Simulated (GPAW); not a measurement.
# NaScSe2: optical spectrum from first principles, part 2 of 2

Aim: the dielectric function of NaScSe2, and the optical constants that follow from it.

GPAW 26.7.0; DFT, PBE, plane-wave PAW (GPAW data sets), scalar-relativistic, RPA, optical limit.

So far. Step 2 (Ground state): There is a gap, 1.30 eV on this mesh (points off the mesh can give less), so no carriers' term is needed.

### 4. Dielectric function, RPA

Transitions between filled and empty bands, summed over the zone, give the optical response, so mesh, band count and broadening shape it.

The induced potential is part of this response.

This step: DFT, PBE, plane-wave PAW (GPAW data sets), scalar-relativistic, RPA, optical limit (GPAW 26.7.0).

Contents of df.py:

```python
from gpaw.response.df import DielectricFunction

df = DielectricFunction('full.gpw', frequencies={'type': 'nonlinear', 'domega0': 0.03, 'omega2': 8},
                        ecut=50,
                        eta=0.15,
                        nbands=57,
                        txt='df.txt')
for direction in ['x', 'z']:
    df.get_dielectric_function(xc='RPA', direction=direction, filename=f'df_{direction}.csv')
```

Started as:

```console
> OMP_NUM_THREADS=1 python df.py
```

Numbers of over 12 decimals in the logs are rounded to 6 here.

What it wrote:

```text
Using integrator: PointIntegrator
NonLinearFrequencyDescriptor(from 0.000 to 80.325 eV, 520 points)
Nonperiodic BCs:  [False False False]
Using integrator: PointIntegrator
NonLinearFrequencyDescriptor(from 0.000 to 80.325 eV, 520 points)
Nonperiodic BCs:  [False False False]

Calculating chi0 body with:
    Ground state adapter containing:
    Number of spins: 1
    Number of kpoints: 729
    Number of irreducible kpoints: 85
    Number of completely occupied states: 15
    Number of partially occupied states: 15

    Linear response parametrization:
    q_c: [0.0, 0.0, 0.0]
    Number of frequency points: 520
    Planewave cutoff: 50.0
    Number of bands: 57
    Number of planewaves: 67
    Broadening (eta): 0.15

Integrating chi0 body.

Symmetries of q_c:
    Direct symmetries (Uq -> q): 12
    Indirect symmetries (TUq -> q): 0
In total 12 allowed symmetries.

85 groups of equivalent kpoints. 88.340192% reduction.

Integral kind: spectral function

Calculating chi0 optical extensions with:
    Ground state adapter containing:
    Number of spins: 1
    Number of kpoints: 729
    Number of irreducible kpoints: 85
    Number of completely occupied states: 15
    Number of partially occupied states: 15

    Linear response parametrization:
    Number of frequency points: 520
    Planewave cutoff: 50.0
    Number of bands: 57
    Number of planewaves: 67
    Broadening (eta): 0.15
Integrating chi0 head and wings.

Symmetries of q_c:
    Direct symmetries (Uq -> q): 12
    Indirect symmetries (TUq -> q): 0
In total 12 allowed symmetries.

85 groups of equivalent kpoints. 88.340192% reduction.

Integral kind: spectral function wings
```

Elapsed: 2.8 min, on 1 thread of Arm Neoverse V1, shared host; peak memory 0.44 GiB.

Numbers from this step:

```
electronic dielectric constant ε∞, mean over x, y and z (by symmetry where fewer were run) : 6.528
main peak of Im epsilon, first axis                                                        : 2.572 eV
```

Some rows of df_x.csv (energy; Re and Im without local fields; Re and Im with them):

```text
0.000000, 8.281786, -0.000000, 7.438195, -0.000000
0.429336, 8.394932, 0.082219, 7.535978, 0.071004
0.878195, 8.797871, 0.201635, 7.883495, 0.173542
1.347938, 9.746623, 0.468724, 8.697388, 0.400075
1.840057, 12.225284, 2.049464, 10.805889, 1.709013
2.356191, 11.383229, 7.914521, 10.258399, 6.574336
2.898142, 4.942102, 6.000314, 4.649880, 5.405813
3.467895, 6.155918, 5.107584, 5.467547, 4.715572
4.067647, 5.715122, 8.707593, 5.317352, 7.448638
4.699832, 1.641254, 7.670896, 1.847805, 6.996655
5.367152, 0.061257, 6.274085, 0.195341, 6.006248
6.072622, -0.085908, 3.961122, -0.304771, 3.863714
6.819608, 1.563256, 3.969755, 1.080084, 3.524650
7.611886, 0.414160, 4.186874, 0.028259, 3.527693
8.453705, -0.123811, 4.735502, -0.020434, 3.492411
9.349861, -0.896817, 3.156463, -0.426650, 2.322966
10.305790, -0.795218, 2.786041, -0.037887, 2.113834
11.327680, -1.233667, 2.046231, -0.354738, 1.993078
12.422601, -0.910902, 1.190871, -0.404251, 1.372226
13.598673, -0.543089, 0.822037, -0.275704, 0.970099
```

Values under the direct gap are tails of Lorentzian lines. Im ε against photon energy; read off at these points:

```
photon energy (eV)   E ∥ x   E ∥ z
              0.00       0       0
              0.50  0.0843  0.0230
              1.00   0.214  0.0522
              1.50   0.557   0.102
              2.00    3.16   0.243
              2.50    8.47    1.39
              2.59    8.75    1.87
              3.00    5.09    2.26
              3.50    4.75    1.93
              4.00    7.10    2.54
              4.29    8.01    3.09
              4.50    7.56    3.76
              5.00    6.94    3.19
              5.50    5.50    5.19
              6.00    4.16    4.98
              6.50    3.24    4.63
              7.00    3.76    5.31
              7.27    4.18    6.63
              7.44    3.98    7.25
              7.50    3.84    7.13
              8.00    3.18    3.84
              8.50    3.41    2.61
              9.00    2.88    2.12
              9.50    2.22    1.83
             10.00    2.23    1.92
             10.50    2.15    2.03
             11.00    2.04    1.85
             11.50    1.87    1.79
             12.00    1.53    1.80
             12.50    1.35    1.68
             13.00    1.12    1.37
             13.50    1.02    1.35
```

The Re ε by photon energy:

```
photon energy (eV)    E ∥ x    E ∥ z
               0.0     7.44     4.71
               0.5     7.57     4.74
               1.0     8.04     4.87
               1.5     9.15     5.11
               2.0     11.3     5.61
               2.5     8.77     6.49
               3.0     5.39     5.28
               3.5     5.65     5.27
               4.0     5.60     5.30
               4.5     2.65     4.90
               5.0     1.53     4.87
               5.5  -0.0118     5.12
               6.0   -0.263     2.86
               6.5    0.947     2.89
               7.0     1.17     2.68
               7.5   0.0710   -0.313
               8.0    0.170    -1.38
               8.5   -0.113   -0.614
               9.0   -0.439   -0.336
               9.5   -0.282  -0.0172
              10.0   -0.190    0.460
              10.5   -0.120    0.183
              11.0   -0.218    0.330
              11.5   -0.462    0.233
              12.0   -0.436    0.239
              12.5   -0.432   9.2e-4
              13.0   -0.263   0.0508
              13.5   -0.269  -0.0614
```

The reflectivity at normal incidence has structure finer than the step of the table below, so its rows give means over 0.5 eV, whole bins alone (the curve runs from 0 to 14.0 eV). Peaks (eV: height): E ∥ x 2.51: 34.2, 3.18: 26.6, 4.38: 32.6, 5.27: 33.3, 7.50: 26.8, 9.15: 28.0, 12.67: 27.7; E ∥ z 2.59: 19.9, 5.66: 25.6, 7.61: 39.8, 12.67: 20.1.

The reflectivity at normal incidence by photon energy; means over each step:

```
photon energy (eV)  E ∥ x (%)  E ∥ z (%)
               0.5       21.8       13.8
               1.0       23.0       14.2
               1.5       25.5       15.0
               2.0       30.4       16.6
               2.5       33.0       19.2
               3.0       26.3       17.8
               3.5       25.3       17.3
               4.0       30.0       18.8
               4.5       32.2       20.1
               5.0       31.9       19.4
               5.5       32.3       24.4
               6.0       28.8       24.0
               6.5       20.5       23.0
               7.0       22.0       25.8
               7.5       25.9       36.2
               8.0       23.3       36.7
               8.5       25.5       29.2
               9.0       27.4       24.2
               9.5       24.4       18.8
              10.0       22.2       14.8
              10.5       21.8       17.2
              11.0       22.9       15.8
              11.5       25.8       16.1
              12.0       26.2       16.7
              12.5       26.6       19.0
              13.0       24.3       17.6
              13.5       24.3       18.3
```

Table of refractive index n and extinction k by photon energy:

```
photon energy (eV)  n, E ∥ x  k, E ∥ x  n, E ∥ z  k, E ∥ z
               0.0      2.73         0      2.17         0
               0.5      2.75    0.0153      2.18   0.00527
               1.0      2.84    0.0377      2.21    0.0118
               1.5      3.03    0.0921      2.26    0.0226
               2.0      3.39     0.466      2.37    0.0513
               2.5      3.24      1.31      2.56     0.271
               3.0      2.53      1.01      2.35     0.482
               3.5      2.55     0.931      2.33     0.414
               4.0      2.70      1.31      2.36     0.538
               4.5      2.31      1.64      2.35     0.799
               5.0      2.08      1.67      2.31     0.689
               5.5      1.66      1.66      2.49      1.04
               6.0      1.40      1.49      2.07      1.20
               6.5      1.47      1.10      2.04      1.13
               7.0      1.60      1.18      2.08      1.28
               7.5      1.40      1.37      1.85      1.93
               8.0      1.29      1.23      1.16      1.65
               8.5      1.29      1.33      1.02      1.28
               9.0      1.11      1.30     0.951      1.11
               9.5     0.990      1.12     0.953     0.962
              10.0      1.01      1.10      1.10     0.871
              10.5      1.01      1.07      1.05     0.963
              11.0     0.957      1.06      1.05     0.880
              11.5     0.855      1.09      1.01     0.885
              12.0     0.760      1.01      1.01     0.887
              12.5     0.702     0.961     0.918     0.917
              13.0     0.666     0.841     0.842     0.811
              13.5     0.625     0.813     0.805     0.842
```

Values under the direct gap are tails of Lorentzian lines. Table of Im ε, E ∥ x by photon energy; read off at these points:

```
photon energy (eV)  without local fields  with local fields
             0.000                     0                  0
             0.250                0.0463             0.0400
             0.500                0.0976             0.0843
             0.750                 0.161              0.139
             1.000                 0.249              0.214
             1.250                 0.387              0.331
             1.500                 0.656              0.557
             1.750                  1.40               1.18
             2.000                  3.80               3.16
             2.250                  7.07               5.94
             2.500                  10.0               8.47
             2.547                  10.2               8.74
             2.585                  10.1               8.76
             2.750                  8.09               7.35
             3.000                  5.73               5.09
             3.250                  5.90               5.55
             3.500                  5.18               4.75
             3.750                  6.84               6.00
             4.000                  8.30               7.10
             4.250                  9.14               7.99
             4.290                  9.10               8.01
             4.500                  8.49               7.56
             4.750                  7.40               6.76
             5.000                  7.52               6.94
             5.250                  6.77               6.43
             5.500                  5.73               5.50
             5.750                  4.97               4.78
             6.000                  4.27               4.16
             6.250                  3.33               3.16
             6.500                  3.57               3.24
             6.750                  3.92               3.50
             7.000                  4.32               3.76
             7.250                  4.88               4.17
             7.500                  4.51               3.84
             7.750                  4.14               3.37
             8.000                  4.10               3.18
             8.250                  4.58               3.30
             8.500                  4.62               3.41
             8.750                  4.30               3.13
             9.000                  3.90               2.88
             9.250                  3.32               2.47
             9.500                  3.06               2.22
             9.750                  3.03               2.17
            10.000                  2.90               2.23
            10.250                  2.75               2.08
            10.500                  2.68               2.15
            10.750                  2.46               2.08
            11.000                  2.32               2.04
            11.250                  2.14               2.02
            11.500                  1.80               1.87
            11.750                  1.60               1.67
            12.000                  1.43               1.53
            12.250                  1.27               1.42
            12.500                  1.13               1.35
            12.750                 0.968               1.13
            13.000                 0.996               1.12
            13.250                 0.939               1.06
            13.500                 0.870               1.02
            13.750                 0.775              0.897
```

Optical constants at common wavelengths, from n + ik = √ε:

```
wavelength (nm)   n x    k x  R (%) x   1/α x   n z    k z  R (%) z   1/α z
           1550  2.79  0.027     22.4  4.5 µm  2.19  0.009     13.9   14 µm
           1064  2.88  0.049     23.5  1.7 µm  2.22  0.015     14.4  5.8 µm
            800  3.06  0.103     25.7  618 nm  2.27  0.024     15.1  2.6 µm
            532  3.34  0.949     32.3   45 nm  2.50  0.141     18.6  300 nm
            450  2.57  1.415     30.3   25 nm  2.43  0.445     18.8   81 nm
            308  2.70  1.338     30.2   18 nm  2.37  0.537     18.5   46 nm
            248  2.08  1.669     32.2   12 nm  2.31  0.690     19.2   29 nm
```

Below the direct gap, k and the depth come from the tails of the Lorentzian lines, not from transitions.

Rows near the edge hang on the gap, which this functional as a rule makes too small, and phonon-assisted absorption is left out.

### 5. Results

| Item | Value |
| --- | --- |
| electronic dielectric constant ε∞, mean over x, y and z (by symmetry where fewer were run) (RPA) | 6.53 |
| main peak of Im epsilon, first axis | 2.57 eV |

In words: At this level (PBE, RPA) NaScSe2 has a mean ε∞ = 6.53 and n = 2.79 at 1550 nm (E ∥ x), and Im ε peaks at 2.6 eV (E ∥ x). On the mesh the gap is 1.29 eV and the least direct gap 1.94 eV, so on this mesh the band edges lie at different points. Local fields change the static value along x from 8.28 to 7.44 (-10 %). Distinct maxima of Im ε, read by a parabola through the highest points, lie at 2.57 eV (8.8), 3.18 eV (5.8), 4.29 eV (8.0) and 7.25 eV (4.2) for E ∥ x. The static values by axis are 7.44 (x), 4.71 (z). Excitons and phonon-assisted transitions are missing; PBE gaps are as a rule too small, which pulls the onset down and ε∞ up. The sum runs over mesh points, so small or evenly spaced maxima can still be ripples of the mesh. In this version of GPAW the matrix elements of the optical limit are incomplete, which can lower ε − 1 by up to a tenth where first-row anions or d states rule, and shift it by more in d metals. Besides steps told in other documents, this task had 1 step that ran out of time; those not told in a step above aren't shown.

[Machine, clock and banner lines and Python warnings are left out of the logs.]

[Logs are printed without paths, hosts, clocks, repeated set-up lines and the standing remarks that a program may print on its own settings, such as how far it seeks lower states.]

[Hosts, paths, dates, database ids (printed as entryN), source tags and the programs' standing remarks are cut or masked in the printed files.]
